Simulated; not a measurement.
# Pd (Fm-3m): phonon-mediated transition temperature, part 2 of 3

Aim: the phonon-mediated transition temperature of Pd (Fm-3m) at ambient pressure, over a range of μ*. The cell shown first is a relaxed one, from steps not shown here.

DFT PBE, scalar-relativistic, plane waves, PAW.

So far, log mean phonon energy ħω_log (meV): step 2 (resistivity: q 3×3×3, k 9×9×9, scattering 16×16×16) 13.2.

## (3) Resistivity: q 4×4×4, k 12×12×12, scattering 20×20×20

The next rung changes the q mesh, which sets the reach of the force constants and couplings; the k mesh of the density and its response; the scattering mesh, which samples the Fermi surface.

The input, input.yaml:

```yaml
crystal:
  lattice:
    - [0.0, 1.9723279799, 1.9723279799]
    - [1.9723279799, 0.0, 1.9723279799]
    - [1.9723279799, 1.9723279799, 0.0]
  atoms:
    - { symbol: Pd, position: [0.0, 0.0, 0.0] }
kpoints:
  mp_grid: { grid: [12, 12, 12] }
hamiltonian:
  xc: pbe
scf:
  occupations: { method: methfessel_paxton, width: 0.2 }
output:
  eigenvalues: true
phonons:
  method: dfpt
  qmesh: [4, 4, 4]
  temperatures: { t_max: 1000, t_step: 50 }
  qpath:
    path:
      - [[0.0, 0.0, 0.0], [0.5, 0.0, 0.5], [0.625, 0.25, 0.625]]
      - [[0.375, 0.375, 0.75], [0.0, 0.0, 0.0], [0.5, 0.5, 0.5], [0.5, 0.25, 0.75], [0.5, 0.0, 0.5]]
    npoints: 10
  electrical_resistivity:
    mesh: [20, 20, 20]
    temperatures: [20.0, 50.0, 80.0, 100.0, 150.0, 200.0, 273.0, 300.0, 400.0, 500.0, 600.0, 800.0]
  superconductivity: { mesh: [20, 20, 20] }
```

Launch:

```sh
$ dft run input.yaml --threads 4 --pin off --max-ram 10240MiB --backend cpu --events-out ev --progress --plain --runs-dir out
```

Numbers of over 12 decimals in the logs are rounded to 6 here.

Output:

```text
[...]
Crystal: 1 atoms, lattice volume = 15.345 Å³
Basis set: ecut = 420 eV, 307 PW (Γ), exchange–correlation on 40×40×40 points (8 copies of the dense FFT grid, shifted against one another)
Bands: 13, of which v1, the nominal top of the filled ones, is band 9 counted from 1 (8 counted from 0)
Symmetry: 48 space group operations
k-points: 72 of 1728
[...]
SCF iter   1: F=—  HF=-6972.853096 eV  |F-HF|=—  |Δ(HF+E_count)|=         —  Δρ=5.45e-3  dr2=9.33e-4  ethr=1.77e-3  ⟨swp⟩=4.9  Hψ=5003  notcnv=0
[...]
SCF iter   8: F=-6972.853217 eV  HF=-6972.853217 eV  |F-HF|=1.82e-12  |Δ(HF+E_count)|=  2.82e-11  S|Δr|=    0.00e0  Δρ=4.98e-8  dr2=2.18e-13  ethr=1.00e-12  ⟨swp⟩=3.1  Hψ=3881  notcnv=0
SCF 1 converged in 8 iterations: F = -6972.853217 eV  dr2 = 2.18e-13
[...]
NSCF: frozen V_eff on 72 k-points
[...]
SCF iter   1: F=—  HF=-6972.853096 eV  |F-HF|=—  |Δ(HF+E_count)|=         —  Δρ=5.45e-3  dr2=9.33e-4  ethr=1.77e-3  ⟨swp⟩=4.9  Hψ=5003  notcnv=0
[...]
SCF iter   8: F=-6972.853217 eV  HF=-6972.853217 eV  |F-HF|=0.00e0  |Δ(HF+E_count)|=  2.82e-11  S|Δr|=    0.00e0  Δρ=4.98e-8  dr2=2.17e-13  ethr=1.00e-12  ⟨swp⟩=1.0  Hψ=2813  notcnv=0
SCF 2 converged in 8 iterations: F = -6972.853217 eV  dr2 = 2.17e-13
[...]
SCF converged after 8 iterations
[...]
Free energy (F): -6972.853217 eV
[...]
Internal energy: -6972.848449 eV  (E = F + TS)
E sigma→0 (E₀):  -6972.852025 eV
Entropy (-TS):   -0.004767 eV (-4.767 meV/atom)
Fermi energy:    18.747775 eV
[...]
--- Band table (eV; the first three rows and the last of 72) ---
  k-point 0: bands = [... 5 lower, 16.1053, 16.1053, 16.1053, 17.6175, 17.6175, 35.7808, 40.2818, 40.2818]
  k-point 1: bands = [... 5 lower, 16.0257, 16.1854, 16.1854, 17.5817, 17.5817, 36.0034, 38.8502, 40.5428]
  k-point 2: bands = [... 5 lower, 15.8881, 16.3474, 16.3474, 17.5593, 17.5593, 35.6682, 37.0150, 41.2189]
  k-point 71: bands = [... 5 lower, 15.5973, 15.5973, 17.5363, 19.0413, 27.4641, 27.4641, 28.8002, 30.0857]
[...]
ASR residual: 9.130e-6 → 0.000e0 eV/Å²; symmetrization residual: 3.335e-12 eV/Å²
  ASR residual per site (eV/Å²): 9.13e-6
  Γ frequencies (cm⁻¹): 0.00 0.00 0.00
--- Phonons (arbitrary-q DFPT): 8 irreducible q on the 4×4×4 mesh ---
[...]
interpolated dispersion: 62 rows × 3 modes
[...]
--- Electrical resistivity: potentials and phonons of a 4×4×4 supercell ---
[...]
at the Fermi level of each mesh (of a tensor a third of its trace):
[...]
20×20×20                     1.3612              7.1462    0.3640    0.4812          12.321
       10×10×10                     1.3294              7.2837    0.3494    0.5128          12.463
          5×5×5                     0.8970              8.0499    0.3470    0.5064          13.746
  resistivity on the deck's mesh, µΩ·cm:
[...]
20.00     2.2223e-2              no     2.2223e-2     2.2223e-2     2.2223e-2       4.9579e-2         2.4630e-2
     50.00     6.0095e-1              no     6.0095e-1     6.0095e-1     6.0095e-1       8.1881e-1         5.9605e-1
     80.00      1.7629e0              no      1.7629e0      1.7629e0      1.7629e0        2.0909e0          1.7220e0
    100.00      2.5865e0              no      2.5865e0      2.5865e0      2.5865e0        2.9716e0          2.5234e0
    150.00      4.5434e0              no      4.5434e0      4.5434e0      4.5434e0        5.1060e0          4.4342e0
    200.00      6.3569e0              no      6.3569e0      6.3569e0      6.3569e0        7.1458e0          6.2069e0
    273.00      8.8208e0              no      8.8208e0      8.8208e0      8.8208e0        1.0011e1          8.6154e0
    300.00      9.6847e0              no      9.6847e0      9.6847e0      9.6847e0        1.1044e1          9.4603e0
    400.00      1.2659e1              no      1.2659e1      1.2659e1      1.2659e1        1.4762e1          1.2376e1
    500.00      1.5220e1              no      1.5220e1      1.5220e1      1.5220e1        1.8311e1          1.4907e1
    600.00      1.7303e1              no      1.7303e1      1.7303e1      1.7303e1        2.1685e1          1.7013e1
    800.00      1.9946e1             yes      1.9946e1      1.9946e1      1.9946e1        2.7909e1          1.9885e1
[...]
vibrations of 64 cells: unjudged by the run; compare a larger repeat
[...]
--- Superconductivity: potentials and phonons of a 4×4×4 supercell ---
           mesh         λ    ħω_log (meV)  μ* declared at (meV)
       20×20×20    0.3640          12.321               14.524
       10×10×10    0.3494          12.463               14.607
          5×5×5    0.3470          13.746               15.439
  λ by the species' shares of the modes' patterns: Pd 0.3640
[...]
0.08      0.575         0.583         0.524         0.530         0.803         0.808          0.806
      0.10      0.334         0.339         0.295         0.298         0.518         0.520          0.519
      0.12      0.172         0.174         0.148         0.149         0.314         0.314          0.314
      0.13      0.116         0.118    none_found    none_found         0.238         0.238          0.238
      0.14      0.075         0.076    none_found    none_found         0.177         0.177          0.177
      0.16      0.026         0.026    none_found    none_found    none_found    none_found     none_found
      0.20      0.001         0.001    none_found    none_found    none_found    none_found     none_found
  none_found: no transition down to 0.1 K
[...]
vibrations of 64 cells: unjudged by the run; compare a larger repeat
[...]
```

It took 2.8 min on 4 threads of Arm Neoverse V2, shared host; peak memory 3 GiB.

Numbers from this step:

| Item | Value |
| --- | --- |
| zero point energy | 0.02574 eV/cell |
| highest frequency, solved or plainly interpolated | 215.3 cm⁻¹ |
| Debye temperature (second moment) | 269 K |
| resistivity at 300 K | 9.685 μΩ cm |
| coupling constant λ | 0.364 |
| density of states at the Fermi level | 1.361 states/eV a spin and cell |
| log mean phonon energy ħω_log | 12.32 meV |
| transport coupling constant λ_tr | 0.4812, 0.4812, 0.4812 (xx, yy, zz) |
| resistivity times mean free path | 4.309, 4.309, 4.309 × 10⁻¹⁶ Ω m² (xx, yy, zz) |
| second-moment phonon energy ħω₂ | 14.52 meV |
| coupling λ by branch | 0.213, 0.107, 0.0447 (branches by rank of frequency) |

An empty cell: under 1 mK by a formula, or no transition down to the floor of the Eliashberg search. Transition temperatures:

```
  μ*  McMillan Tc (K)  Allen–Dynes Tc (K)  isotropic Fermi-surface Tc (K)  isotropic full bandwidth Tc (K)  anisotropic Fermi-surface Tc (K)  anisotropic full bandwidth Tc (K)  anisotropic narrow window Tc (K)
0.08            0.575               0.583                           0.524                             0.53                             0.803                              0.808                             0.806
 0.1            0.334               0.339                           0.295                            0.298                             0.518                               0.52                             0.519
0.12            0.172               0.174                           0.148                            0.149                             0.314                              0.314                             0.314
0.13            0.116               0.118                               -                                -                             0.238                              0.238                             0.238
0.14           0.0748              0.0757                               -                                -                             0.177                              0.177                             0.177
0.16           0.0255              0.0258                               -                                -                                 -                                  -                                 -
 0.2                -                   -                               -                                -                                 -                                  -                                 -
```

[end of part 2 of 3]

[Logs are printed without paths, hosts, clocks, repeated set-up lines and the standing remarks that a program may print on its own settings, such as how far it seeks lower states.]

[Hosts, paths, dates, database ids (printed as entryN), source tags and the programs' standing remarks are cut or masked in the printed files.]
